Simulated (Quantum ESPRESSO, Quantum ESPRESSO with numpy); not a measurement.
Computed results, one entry a study.

```
Carriers in BeSe
1.0
     0.00000    2.54229    2.54229
     2.54229    0.00000    2.54229
     2.54229    2.54229    0.00000
Be Se
1 1
Direct
  0.00000 0.00000 0.00000
  0.25000 0.25000 0.25000
# method: DFT LDA, scalar-relativistic, plane waves, GBRV ultrasoft pseudopotentials
# program: Quantum ESPRESSO 7.5 and Quantum ESPRESSO with numpy post-processing
# settings of one run: cutoff 45 Ry, 8×8×8 k-mesh, fixed occupations, SCF threshold 1.00e-11 Ry
# cost: 6 runs, 62 s in all on 4 MPI ranks of Arm Neoverse V1, shared host (the runs of this entry)
# notes: The database entry behind the starting cell differs from later determinations by our own check (about 1.3 % short). The valence top is 3-fold degenerate, so holes have several branches whose masses depend on direction. Spin–orbit coupling, left out here, would split a branch off, which lowers the hole density of states and the p-type Seebeck coefficient. Semilocal functionals usually give gaps that are too small, and light masses that are too light along with them. Spin–orbit coupling is left out, which can shift and split bands of the heavier elements.
# gap: 2.392 eV, indirect
# valence-band maximum: Γ
# conduction-band minimum: X
# electron masses (mₑ): 0.257, 0.257, 0.832
# electron valleys: 3
# hole masses along [100], from the top branch down (mₑ): 0.445, 0.445, 0.237
# hole masses along [111], from the top branch down (mₑ): 1.06, 1.06, 0.146
# Seebeck coefficient at 300 K, n-type 1e19 cm⁻³ (x, y, z): -267, -267, -267 µV/K
# Seebeck coefficient at 300 K, p-type 1e19 cm⁻³ (x, y, z): 378, 378, 378 µV/K
```

[Launcher and loader lines and one remark on files are left out of these logs.]

[Logs are printed without paths, hosts, clocks, repeated set-up lines and the standing remarks that a program may print on its own settings, such as how far it seeks lower states.]

[Hosts, paths, dates, database ids (printed as entryN), source tags and the programs' standing remarks are cut or masked in the printed files.]
